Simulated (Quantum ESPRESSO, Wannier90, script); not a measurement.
# NiO: do exchange couplings predict the energies of magnetic orders?, part 2 of 2

How well do couplings taken about one state of NiO predict the energy of another order?

Quantum ESPRESSO, Wannier90 and TB2J; PBE, plane waves, collinear spins.

So far. Step 2 (Self-consistent run): The run ends ferromagnetic, in the typed pattern. Step 7 (Couplings by TB2J, mesh 9×9×9): A run on the coarser mesh 7×7×7 gave 1.20 meV for the first shell, close to this value; farther shells can move more.

**8. Order with parallel moments +**

Level of this step: PBE plane-wave DFT, collinear spins, PseudoDojo norm-conserving scalar-relativistic potentials (Quantum ESPRESSO).

Each order is converged on its own, with no rigid moments, to test what the couplings predict.

order.in

```
&control
  calculation = 'scf', prefix = 'w', outdir = './tmp', pseudo_dir = './pseudo'
/
&system
  ibrav = 0, nat = 2, ntyp = 2
  ecutwfc = 83
  occupations = 'smearing', smearing = 'fd', degauss = 0.003675
  nspin = 2
  starting_magnetization(1) = 0.167
/
&electrons
  conv_thr = 1e-07, mixing_beta = 0.25, mixing_mode = 'local-TF', electron_maxstep = 100
/
CELL_PARAMETERS angstrom
 0.00000000 2.08590164 2.08590164
 2.08590164 0.00000000 2.08590164
 2.08590164 2.08590164 0.00000000
ATOMIC_SPECIES
 Ni 1.0 Ni.upf
 O 1.0 O.upf
ATOMIC_POSITIONS crystal
 Ni 0.00000000 0.00000000 0.00000000
 O 0.50000000 0.50000000 0.50000000
K_POINTS automatic
 12 12 12 0 0 0
```

The run is started by

```console
$ OMP_NUM_THREADS=1 mpirun -n 4 pw.x -nk 4 -in order.in > order.out
```

The program printed:

```text
[excerpt: banner, timings and solver notes left out]
[banner, memory and clock lines left out]
     bravais-lattice index     =            0
     lattice parameter (alat)  =       5.5745  a.u.
     unit-cell volume          =     122.4921 (a.u.)^3
     number of atoms/cell      =            2
     number of atomic types    =            2
     number of electrons       =        24.00
[...]
xc contribution           =     -51.27247175 Ry
     ewald contribution        =    -239.22330767 Ry
     total magnetization       =     1.82 Bohr mag/cell
     absolute magnetization    =     1.83 Bohr mag/cell
     convergence has been achieved in  13 iterations
     XML data file, charge density, pseudopotentials, collected wavefunctions
                                        0.00s GPU  (    1390 calls)
                                        0.00s GPU  (    1390 calls)
[key lines of the parts left out:]
!    total energy              =    -368.56828891 Ry
the Fermi energy is    14.6873 ev
```

It took 17 s on 4 MPI ranks of Arm Neoverse V2, shared host; 69 s of CPU time.

The typed signs were kept, and the largest moment is 1.46 μB.

**9. Order antiferro q=(0,0,1/2) +−**

The next order is run with the same settings on a mesh of roughly like spacing.

order.in

```
&control
  calculation = 'scf', prefix = 'w', outdir = './tmp', pseudo_dir = './pseudo'
/
&system
  ibrav = 0, nat = 4, ntyp = 3
  ecutwfc = 83
  occupations = 'smearing', smearing = 'fd', degauss = 0.003675
  nspin = 2
  starting_magnetization(1) = 0.167
  starting_magnetization(2) = -0.167
/
&electrons
  conv_thr = 1e-07, mixing_beta = 0.25, mixing_mode = 'local-TF', electron_maxstep = 100
/
CELL_PARAMETERS angstrom
 0.00000000 2.08590164 2.08590164
 2.08590164 0.00000000 2.08590164
 4.17180328 4.17180328 0.00000000
ATOMIC_SPECIES
 Ni1 1.0 Ni.upf
 Ni2 1.0 Ni.upf
 O 1.0 O.upf
ATOMIC_POSITIONS crystal
 Ni1 0.00000000 0.00000000 0.00000000
 Ni2 0.00000000 0.00000000 0.50000000
 O 0.50000000 0.50000000 0.25000000
 O 0.50000000 0.50000000 0.75000000
K_POINTS automatic
 12 12 6 0 0 0
```

The program printed:

```text
[excerpt: banner, timings and solver notes left out]
[banner, memory and clock lines left out]
     bravais-lattice index     =            0
     lattice parameter (alat)  =       5.5745  a.u.
     unit-cell volume          =     244.9842 (a.u.)^3
     number of atoms/cell      =            4
     number of atomic types    =            3
     number of electrons       =        48.00
[...]
xc contribution           =    -102.52062782 Ry
     ewald contribution        =    -478.44661533 Ry
     total magnetization       =     0.00 Bohr mag/cell
     absolute magnetization    =     3.06 Bohr mag/cell
     convergence has been achieved in  11 iterations
     XML data file, charge density, pseudopotentials, collected wavefunctions
                                        0.00s GPU  (    1838 calls)
                                        0.00s GPU  (    1838 calls)
[key lines of the parts left out:]
!    total energy              =    -737.17500333 Ry
the Fermi energy is    14.7399 ev
```

Wall time 78 s (4 MPI ranks); 5.2 min of CPU time.

The typed signs were kept, and the largest moment is 1.38 μB.

**10. Order antiferro q=(0,1/2,1/2) +−**

The next order is run with the same settings on a mesh of roughly like spacing.

This run holds the same structure in another cell (b 2.950 → 5.900 Å, c 5.900 → 5.109 Å, α 60.0 → 30.0°, β 60.0 → 54.7°).

order.in: that of step 9 with these lines changed.

```diff
@@ -16,4 +16,4 @@
  0.00000000 2.08590164 2.08590164
- 2.08590164 0.00000000 2.08590164
- 4.17180328 4.17180328 0.00000000
+ 4.17180328 0.00000000 4.17180328
+ 4.17180328 2.08590164 2.08590164
 ATOMIC_SPECIES
@@ -24,6 +24,6 @@
  Ni1 0.00000000 0.00000000 0.00000000
- Ni2 0.00000000 0.00000000 0.50000000
- O 0.50000000 0.50000000 0.25000000
- O 0.50000000 0.50000000 0.75000000
+ Ni2 0.00000000 0.50000000 0.00000000
+ O 0.50000000 0.00000000 0.50000000
+ O 0.50000000 0.50000000 0.50000000
 K_POINTS automatic
- 12 12 6 0 0 0
+ 12 12 12 0 0 0
```

The program printed:

```text
[excerpt: banner, timings and solver notes left out]
[banner, memory and clock lines left out]
     bravais-lattice index     =            0
     lattice parameter (alat)  =       5.5745  a.u.
     unit-cell volume          =     244.9842 (a.u.)^3
     number of atoms/cell      =            4
     number of atomic types    =            3
     number of electrons       =        48.00
[...]
xc contribution           =    -102.53951927 Ry
     ewald contribution        =    -478.44661533 Ry
     total magnetization       =     0.00 Bohr mag/cell
     absolute magnetization    =     3.32 Bohr mag/cell
     convergence has been achieved in  11 iterations
     XML data file, charge density, pseudopotentials, collected wavefunctions
                                        0.00s GPU  (    3694 calls)
                                        0.00s GPU  (    3694 calls)
[key lines of the parts left out:]
!    total energy              =    -737.13079826 Ry
the Fermi energy is    14.7770 ev
```

Wall time 4 min (4 MPI ranks).

The typed signs were kept, and the largest moment is 1.46 μB.

**11. The test**

With E = −Σ J e·e over ordered pairs, the couplings give each order's energy by summing J times the product of the signs. Wavevectors q are fractions of the reciprocal vectors of the primitive cell. Both columns are counted from the first order, in meV a magnetic atom.

| order | largest moment (μB) | self-consistent | from the couplings |
| --- | --- | --- | --- |
| ferro + | 1.46 | 0.0 | 0.0 |
| antiferro q=(0,0,1/2) +− | 1.38 | -261.4 | -508.6 |
| antiferro q=(0,1/2,1/2) +− | 1.46 | 39.3 | 4.7 |

**12. Summary of results**

```json
{"energy of antiferro q=(0,0,1/2) +− above the first order": "-261.4 meV self-consistent, -508.6 meV from the couplings", "energy of antiferro q=(0,1/2,1/2) +− above the first order": "39.3 meV self-consistent, 4.7 meV from the couplings"}
```

For antiferro q=(0,0,1/2) +− the couplings predict -508.6 meV and the self-consistent runs give -261.4 meV, a ratio of 1.95. For antiferro q=(0,1/2,1/2) +− the couplings predict 4.7 meV and the self-consistent runs give 39.3 meV, a ratio of 0.12. Of the orders run, antiferro q=(0,0,1/2) +− lies lowest. The couplings reach to 7.8 Å, describe small rotations about one state, and rest on the on-site splitting alone; TB2J also has known faults with misplaced Wannier centres. Other orders than these were not tried.

[Logs and program files are shortened in this print: banners, set-up blocks, solver, clock and traceback lines can be left out without a mark of their own.]

[Logs are printed without paths, hosts, clocks, repeated set-up lines and the standing remarks that a program may print on its own settings, such as how far it seeks lower states.]

[Hosts, paths, dates, database ids (printed as entryN), source tags and the programs' standing remarks are cut or masked in the printed files.]

[Where a cell is said to come from a database of computed structures, the database is the Materials Project.]

[Lattice constants of own cells that a recipe calls measured were typed without a cited source.]

[This study's Quantum ESPRESSO runs used version 7.5.]
